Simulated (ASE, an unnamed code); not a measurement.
# A ladder of settings on C6BrNF4 (C2/c) (96 atoms)

One fixed geometry of C6BrNF4 (C2/c) (96 atoms) is solved on a ladder of settings. A setting counts as converged where the r.m.s. difference of forces stays under 1 % of the r.m.s. force.

Program: the unnamed code. Level of theory: Kohn-Sham DFT, PBE, PAW (set soft_2), plane waves. Results are calculated unless marked as measured.

This is a report of a sequence of runs, with most program output left out.

### 1. The structure

The cell holds 96 atoms: 48 C, 8 Br, 8 N and 32 F. Its edges and angles: a = 13.707 Å, b = 5.597 Å, c = 18.138 Å, α = 90.0°, β = 103.3°, γ = 90.0°. It derives from C6BrNF4 (C2/c), repeated 1×1×1. C6BrNF4, space group C2/c, structure from the Crystallography Open Database, 1 x 1 x 1 conventional cells; every coordinate displaced by a Gaussian of 0.02 Å.

Limits known from the start: The cell is under 6 Å thick along one periodic direction, so every atom has periodic images of itself close by, which move with it.

### 2. Plane-wave single point

This run is the reference for what follows, at a cutoff of 420 eV.

input.yaml

```yaml
crystal:
  lattice:
    - [13.707, 0.0, 0.0]
    - [0.0, 5.597, 0.0]
    - [-4.15847, 0.0, 17.65486]
  atoms:
    - { symbol: C, position: [0.0984, 0.91266, 0.10057] }
    - { symbol: C, position: [0.89861, 0.90891, 0.40326] }
    - { symbol: C, position: [0.59654, 0.40986, 0.0966] }
    - { symbol: C, position: [0.40026, 0.40987, 0.40248] }
    - { symbol: C, position: [0.89837, 0.08494, 0.90235] }
    - { symbol: C, position: [0.1006, 0.08013, 0.59879] }
    - { symbol: C, position: [0.40077, 0.5867, 0.90214] }
    - { symbol: C, position: [0.59496, 0.59725, 0.59818] }
    - { symbol: C, position: [0.99833, 0.9372, 0.10817] }
    - { symbol: C, position: [0.99692, 0.93108, 0.38857] }
    - { symbol: C, position: [0.50088, 0.43614, 0.10746] }
    - { symbol: C, position: [0.49834, 0.43312, 0.39075] }
    - { symbol: C, position: [0.99772, 0.07576, 0.89164] }
    - { symbol: C, position: [0.99888, 0.06744, 0.6053] }
    - { symbol: C, position: [0.49741, 0.56718, 0.89186] }
    - { symbol: C, position: [0.50366, 0.57097, 0.61094] }
    - { symbol: C, position: [0.97909, 0.10588, 0.15407] }
    - { symbol: C, position: [0.02448, 0.1127, 0.34426] }
    - { symbol: C, position: [0.47824, 0.61334, 0.15335] }
    - { symbol: C, position: [0.52513, 0.61412, 0.34575] }
    - { symbol: C, position: [0.02374, 0.89029, 0.84603] }
    - { symbol: C, position: [0.97966, 0.89761, 0.65612] }
    - { symbol: C, position: [0.5214, 0.38729, 0.84421] }
    - { symbol: C, position: [0.47848, 0.39027, 0.65542] }
    - { symbol: C, position: [0.04734, 0.27837, 0.18854] }
    - { symbol: C, position: [0.95156, 0.27412, 0.31272] }
    - { symbol: C, position: [0.54738, 0.77468, 0.18869] }
    - { symbol: C, position: [0.45204, 0.77241, 0.3095] }
    - { symbol: C, position: [0.95107, 0.71969, 0.8089] }
    - { symbol: C, position: [0.0495, 0.72383, 0.68916] }
    - { symbol: C, position: [0.45109, 0.2253, 0.81264] }
    - { symbol: C, position: [0.54721, 0.22265, 0.68935] }
    - { symbol: C, position: [0.1441, 0.25133, 0.17652] }
    - { symbol: C, position: [0.85486, 0.25846, 0.3243] }
    - { symbol: C, position: [0.64365, 0.75502, 0.17621] }
    - { symbol: C, position: [0.3555, 0.76226, 0.32163] }
    - { symbol: C, position: [0.85855, 0.74408, 0.82348] }
    - { symbol: C, position: [0.14402, 0.74891, 0.67878] }
    - { symbol: C, position: [0.3552, 0.24938, 0.82195] }
    - { symbol: C, position: [0.64429, 0.24632, 0.67547] }
    - { symbol: C, position: [0.17192, 0.0678, 0.13176] }
    - { symbol: C, position: [0.83332, 0.07888, 0.36661] }
    - { symbol: C, position: [0.66721, 0.57929, 0.13302] }
    - { symbol: C, position: [0.33178, 0.57639, 0.36683] }
    - { symbol: C, position: [0.82999, 0.91909, 0.86808] }
    - { symbol: C, position: [0.16945, 0.92334, 0.63358] }
    - { symbol: C, position: [0.3278, 0.42142, 0.86669] }
    - { symbol: C, position: [0.66979, 0.41694, 0.63047] }
    - { symbol: Br, position: [0.13238, 0.6766, 0.03521] }
    - { symbol: Br, position: [0.86905, 0.67234, 0.46471] }
    - { symbol: Br, position: [0.63229, 0.17208, 0.03566] }
    - { symbol: Br, position: [0.37015, 0.16829, 0.4659] }
    - { symbol: Br, position: [0.8697, 0.32102, 0.96606] }
    - { symbol: Br, position: [0.13329, 0.32671, 0.53401] }
    - { symbol: Br, position: [0.36983, 0.82312, 0.9653] }
    - { symbol: Br, position: [0.63257, 0.82485, 0.53418] }
    - { symbol: "N", position: [0.02428, 0.4951, 0.22452] }
    - { symbol: "N", position: [0.97353, 0.48679, 0.27373] }
    - { symbol: "N", position: [0.52546, 0.9897, 0.22402] }
    - { symbol: "N", position: [0.4772, 0.98529, 0.27503] }
    - { symbol: "N", position: [0.97489, 0.50479, 0.77518] }
    - { symbol: "N", position: [0.02567, 0.51539, 0.72272] }
    - { symbol: "N", position: [0.47596, 0.00795, 0.77533] }
    - { symbol: "N", position: [0.52532, 0.00695, 0.72367] }
    - { symbol: F, position: [0.93008, 0.77782, 0.07495] }
    - { symbol: F, position: [0.06863, 0.77763, 0.42676] }
    - { symbol: F, position: [0.43199, 0.28644, 0.07466] }
    - { symbol: F, position: [0.56981, 0.27631, 0.42539] }
    - { symbol: F, position: [0.07003, 0.21637, 0.92637] }
    - { symbol: F, position: [0.93207, 0.22622, 0.57503] }
    - { symbol: F, position: [0.56923, 0.71657, 0.92477] }
    - { symbol: F, position: [0.43048, 0.71944, 0.57295] }
    - { symbol: F, position: [0.88593, 0.12738, 0.16] }
    - { symbol: F, position: [0.11861, 0.12184, 0.3387] }
    - { symbol: F, position: [0.38173, 0.62999, 0.15855] }
    - { symbol: F, position: [0.61897, 0.62514, 0.3398] }
    - { symbol: F, position: [0.11647, 0.8743, 0.83897] }
    - { symbol: F, position: [0.88378, 0.87511, 0.65865] }
    [... 12 atom lines left out ...]
    - { symbol: F, position: [0.76177, 0.5692, 0.122] }
    - { symbol: F, position: [0.2394, 0.56828, 0.37824] }
    - { symbol: F, position: [0.73561, 0.93583, 0.87577] }
    - { symbol: F, position: [0.26325, 0.93605, 0.62313] }
    - { symbol: F, position: [0.23735, 0.435, 0.87367] }
    - { symbol: F, position: [0.76158, 0.43189, 0.62289] }
kpoints:
  mp_grid: { grid: [1, 3, 1] }
hamiltonian:
  xc: pbe
scf:
  occupations: { method: gaussian, width: 0.05 }
output:
  forces: true
  stress: true
  populations: true
  dos:
    method: { smearing: { sigma: 0.15 } }
    de: 0.1
    projected: { site_lists: { Br: [Br], C: [C], F: [F], "N": ["N"] } }
  eigenvalues: true
  write_density: true
  write_potential: true
  volumetric_format: npy
  elf: true
```

Launch:

```sh
$ dft run input.yaml --threads 4 --pin off --max-ram 15872MiB --backend cpu --events-out ev --progress --plain --runs-dir out
```

Elapsed: 60 s, on 4 threads of Arm Neoverse V2, shared host; peak memory 3.6 GiB; 3.9 min of CPU time.

The run gave:

```yaml
free_energy: -63200.5410 eV
free_energy_per_atom: -658.3390 eV/atom
scf_cycles: 10
pressure: 3.166 GPa
r_m_s_force_component: 1.067 eV/Å
longest_force: 4.742 eV/Å
fermi_energy: 2.974 eV
spacing_of_highest_filled_and_lowest_empty_level: 1.666 eV
spilling_of_the_projection: 0.009641
```

The r.m.s. force component of 1.1 eV/Å and the pressure of 3.2 GPa set the scale for the differences below.

### 3. K-mesh 2×4×2

A denser mesh tests the sampling of the Brillouin zone.

input.yaml, the sections that differ from step 2:

```yaml
kpoints:
  mp_grid: { grid: [2, 4, 2] }
output:
  forces: true
  stress: true
  populations: true
  dos:
    method: { smearing: { sigma: 0.1 } }
    de: 0.1
    projected: { site_lists: { Br: [Br], C: [C], F: [F], "N": ["N"] } }
  eigenvalues: true
# crystal, hamiltonian, scf: as in step 2
```

Elapsed: 4.8 min, on 4 threads; peak memory 9.5 GiB.

Forces differ from the reference by 0.55 meV/Å r.m.s., 0.051 % of their size, well within a tolerance of 1 %; the gap by -0.0055 eV. It took 4.8 min and 10 cycles; the reference's time can't be set against it, since the two runs asked for unlike analyses.

### 4. Functional PBEsol

PBEsol restores the gradient expansion of exchange for slowly varying densities and usually gives shorter bonds in solids than PBE.

This step: Kohn-Sham DFT, PBEsol, PAW (set soft_2), plane waves (unnamed code).

Edit input.yaml of step 3 so:

```diff
@@ -8,5 +8,5 @@
 kpoints:
-  mp_grid: { grid: [2, 4, 2] }
+  mp_grid: { grid: [1, 3, 1] }
 hamiltonian:
-  xc: pbe
+  xc: pbesol
 scf:
```

The job ended after 57 s (4 threads; peak memory 3.7 GiB; 3.7 min of CPU time).

Forces differ from the reference by 168 meV/Å r.m.s., 16 % of their size; the pressure by -2.1 GPa and the gap by -0.042 eV.

### 5. Own harder PAW set (1050 eV)

Another set of potentials is tried, to see how much of the result hangs on them. The valence count goes from 512 to 592 electrons, so the frozen core changes too. Besides, the cutoff goes from 420 to 1050 eV.

This step: Kohn-Sham DFT, PBE, PAW (dft set), plane waves (unnamed code).

input.yaml, the sections that differ from step 4:

```yaml
hamiltonian:
  xc: pbe
  pseudopotentials: { kind: paw, source: dft }
output:
  forces: true
  stress: true
  populations: intrinsic
  dos:
    method: { smearing: { sigma: 0.08 } }
    de: 0.1
    projected: { site_lists: { Br: [Br], C: [C], F: [F], "N": ["N"] } }
  eigenvalues: true
# crystal, kpoints, scf: as in step 4
```

Wall time 5.6 min (4 threads); peak memory 11 GiB; 22 min of CPU time.

The program notes that it cut back its work space to fit the memory limit.

Keys that differ from the reference: hamiltonian.pseudopotentials.kind = "paw" and hamiltonian.pseudopotentials.source = "dft".

Forces differ from the reference by 17 meV/Å r.m.s., 1.6 % of their size; the pressure by +0.031 GPa. It took 5.6 min and 16 cycles; the reference's time can't be set against it, since the two runs asked for unlike analyses.

### 6. Cutoff 600 eV

The basis is enlarged, to see how much basis error the reference still holds. It goes from 420 to 600 eV.

This step: Kohn-Sham DFT, PBE, PAW (set soft_2), plane waves (unnamed code).

input.yaml, the sections that differ from step 5:

```yaml
hamiltonian:
  xc: pbe
output:
  forces: true
  stress: true
  populations: true
  dos:
    method: { smearing: { sigma: 0.15 } }
    de: 0.1
    projected: { site_lists: { Br: [Br], C: [C], F: [F], "N": ["N"] } }
  eigenvalues: true
basis:
  ecutwfc: "600 eV"
# crystal, kpoints, scf: as in step 5
```

The job ended after 93 s (4 threads; peak memory 5.8 GiB).

Forces differ from the reference by 2.3 meV/Å r.m.s., 0.22 % of their size, well within a tolerance of 1 %; the energy by -4.4 meV/atom. It took 93 s and 10 cycles; the reference's time can't be set against it, since the two runs asked for unlike analyses.

### 7. Support functions low

With localised support functions most steps grow linearly with size, though the diagonalisation grows faster unless the density matrix is cut; this run measures error and cost at this size. The level low gives here a grid of 90×36×108 points and a radius of 3.68 Å.

This step: Kohn-Sham DFT, PBE, PAW (set soft_2), localised support functions (low) (unnamed code).

input.yaml, the sections that differ from step 6:

```yaml
scf:
  occupations: { method: gaussian, width: 0.05 }
  eigensolver: { kind: { support_functions: { accuracy: low } } }
  max_iter: 150
output:
  forces: true
  stress: true
  eigenvalues: true
# crystal, kpoints, hamiltonian: as in step 6
# basis: removed
```

Run time: 2.9 min. Hardware: 4 threads; peak memory 3.5 GiB.

The program notes that the band table was not solved further than the SCF left it and it switched symmetry off.

Keys that differ from the reference: support_functions.accuracy = "low" and scf.max_iter = 150.

Forces differ from the reference by 3.6 meV/Å r.m.s., 0.34 % of their size, within a tolerance of 1 %; the energy by -5.8 meV/atom. It took 2.9 min and 13 cycles; the reference's time can't be set against it, since the two runs asked for unlike analyses.

### 8. Cutoff 500 eV

A higher cutoff tests whether the basis of the reference is converged. It goes from 420 to 500 eV.

This step: Kohn-Sham DFT, PBE, PAW (set soft_2), plane waves (unnamed code).

input.yaml, the sections that differ from step 7:

```yaml
scf:
  occupations: { method: gaussian, width: 0.05 }
output:
  forces: true
  stress: true
  populations: intrinsic
  dos:
    method: { smearing: { sigma: 0.08 } }
    de: 0.1
    projected: { site_lists: { Br: [Br], C: [C], F: [F], "N": ["N"] } }
  eigenvalues: true
basis:
  ecutwfc: "500 eV"
# crystal, kpoints, hamiltonian: as in step 7
```

The job ended after 72 s (4 threads; peak memory 4.6 GiB; 4.7 min of CPU time).

Forces differ from the reference by 1.5 meV/Å r.m.s., 0.14 % of their size, well within a tolerance of 1 %; the energy by -3.6 meV/atom.

### 9. Dispersion D3(BJ)

Semilocal functionals miss long-range dispersion, so a term for it is added. Such a term doesn't depend on the density, so the levels stay.

This step: Kohn-Sham DFT, PBE+D3(BJ), PAW (set soft_2), plane waves (unnamed code).

input.yaml, the sections that differ from step 8:

```yaml
hamiltonian:
  xc: pbe
  dispersion: d3bj
output:
  forces: true
  stress: true
  populations: true
  dos:
    method: { smearing: { sigma: 0.1 } }
    de: 0.1
    projected: { site_lists: { Br: [Br], C: [C], F: [F], "N": ["N"] } }
  eigenvalues: true
# crystal, kpoints, scf: as in step 8
# basis: removed
```

Run time: 55 s. Hardware: 4 threads; peak memory 3.7 GiB.

Forces differ from the reference by 20 meV/Å r.m.s., 1.9 % of their size; the pressure by -0.85 GPa.

### 10. Γ point alone

Γ alone is the cheapest sampling; it is sound only if the cell is large enough.

This step: Kohn-Sham DFT, PBE, PAW (set soft_2), plane waves (unnamed code).

Edit input.yaml of step 9 so:

```diff
@@ -8,6 +8,5 @@
 kpoints:
-  mp_grid: { grid: [1, 3, 1] }
+  mp_grid: { grid: [1, 1, 1] }
 hamiltonian:
   xc: pbe
-  dispersion: d3bj
 scf:
```

Wall time 16 s (4 threads); peak memory 1.6 GiB.

Forces differ from the reference by 77 meV/Å r.m.s., 7.2 % of their size, far over a tolerance of 1 %; the energy by -12 meV/atom, the pressure by -0.27 GPa and the gap by +0.011 eV. The setting is coarser than the default on purpose.

### 11. A changed input

A doubtful change is made on purpose, to see how the program answers.

input.yaml, the sections that differ from step 10:

```yaml
kpoints:
  mp_grid: { grid: [0, 3, 1] }
scf:
  occupations: { method: gaussian, width: 0.05 }
  max_iter: 80
output:
  forces: true
# crystal, hamiltonian: as in step 10
```

The job ended after 0.04 s (4 threads; peak memory 0.072 GiB).

The run ended with an error.

The program's message: “Error: invalid value for `kpoints.mp_grid.grid`: each dimension must be in 1..=255”

The fault in the input: a zero in the k-mesh (kpoints.mp_grid.grid = [0, 3, 1]). The fix is to set kpoints.mp_grid.grid back to [1, 3, 1].

### 12. Other settings

Changed here: magnetization.spin_polarized = true, scf.n_extra_bands = 2 and starting moments = "other".

input.yaml

```yaml
crystal:
  lattice:
    - [13.707, 0.0, 0.0]
    - [0.0, 5.597, 0.0]
    - [-4.15847, 0.0, 17.65486]
  atoms:
    - { symbol: C, position: [0.0984, 0.91266, 0.10057], spin: -4.0 }
    - { symbol: C, position: [0.89861, 0.90891, 0.40326], spin: -0.5 }
    - { symbol: C, position: [0.59654, 0.40986, 0.0966], spin: 2.0 }
    - { symbol: C, position: [0.40026, 0.40987, 0.40248], spin: -4.0 }
    [... 86 atom lines left out ...]
    - { symbol: F, position: [0.76177, 0.5692, 0.122], spin: -2.0 }
    - { symbol: F, position: [0.2394, 0.56828, 0.37824], spin: -0.5 }
    - { symbol: F, position: [0.73561, 0.93583, 0.87577], spin: 1.0 }
    - { symbol: F, position: [0.26325, 0.93605, 0.62313], spin: -0.5 }
    - { symbol: F, position: [0.23735, 0.435, 0.87367], spin: -1.0 }
    - { symbol: F, position: [0.76158, 0.43189, 0.62289], spin: 2.0 }
kpoints:
  mp_grid: { grid: [1, 3, 1] }
hamiltonian:
  xc: pbe
scf:
  occupations: { method: gaussian, width: 0.05 }
  n_extra_bands: 2
output:
  forces: true
  stress: true
  populations: true
  dos:
    method: { smearing: { sigma: 0.15 } }
    de: 0.1
    projected: { site_lists: { Br: [Br], C: [C], F: [F], "N": ["N"] } }
  eigenvalues: true
magnetization:
  spin_polarized: true
```

Elapsed: 0.04 s, on 4 threads; peak memory 0.076 GiB.

The run ended with an error.

The program's message: “Error: inconsistent input (scf.n_extra_bands): n_bands = 258 cannot host the net starting moment |Σ_I m_I| = 21.0000 μB: with N_el = 512 the majority spin channel must hold (N_el + |M|)/2 = 266.5000 e …”

Runs without a result: magnetization.spin_polarized = true, scf.n_extra_bands = 2 and starting moments = "other" (refused).

### 13. Cost against change

Each row is set against the plane-wave reference (Kohn-Sham DFT, PBE, PAW (set soft_2), plane waves; r.m.s. force component 1.07 eV/Å). Energies are set beside the reference only for runs with its functional, potentials and electron count. The program adds a Pulay correction for the finite basis to its stress, so pressure follows the cutoff otherwise than in a code without one. Times are for 4 threads of Arm Neoverse V2, shared host. The reference's time includes the DOS, ELF and grids, which some other runs skip.

| run | Δ force, r.m.s. (meV/Å) | share of r.m.s. force (%) | Δ energy (meV/atom) | Δ pressure (GPa) | Δ gap (eV) | cycles | time | host memory (GiB) |
| --- | --- | --- | --- | --- | --- | --- | --- | --- |
| reference | - | - | - | - | - | 10 | 60 s | 3.6 |
| k-mesh 2×4×2 | 0.545 | 0.0511 | -0.0493 | -0.0041 | -0.0055 | 10 | 4.8 min | 9.5 |
| functional PBEsol | 168 | 15.8 | - | -2.13 | -0.0423 | 11 | 57 s | 3.7 |
| own harder PAW set (1050 eV) | 16.8 | 1.57 | - | 0.0308 | -0.0011 | 16 | 5.6 min | 11 |
| cutoff 600 eV | 2.32 | 0.218 | -4.42 | -0.0062 | 3.0e-4 | 10 | 93 s | 5.8 |
| support functions low | 3.59 | 0.337 | -5.84 | -0.0063 | 3.0e-4 | 13 | 2.9 min | 3.5 |
| cutoff 500 eV | 1.50 | 0.141 | -3.65 | 0.0015 | 2.0e-4 | 10 | 72 s | 4.6 |
| dispersion D3(BJ) | 19.8 | 1.85 | - | -0.850 | 0 | 10 | 55 s | 3.7 |
| Γ point alone | 77.1 | 7.23 | -12.3 | -0.266 | 0.0108 | 10 | 16 s | 1.6 |

[end of part 1 of 2]

[Logs are printed without paths, hosts, clocks, repeated set-up lines and the standing remarks that a program may print on its own settings, such as how far it seeks lower states.]

[Hosts, paths, dates, database ids (printed as entryN), source tags and the programs' standing remarks are cut or masked in the printed files.]
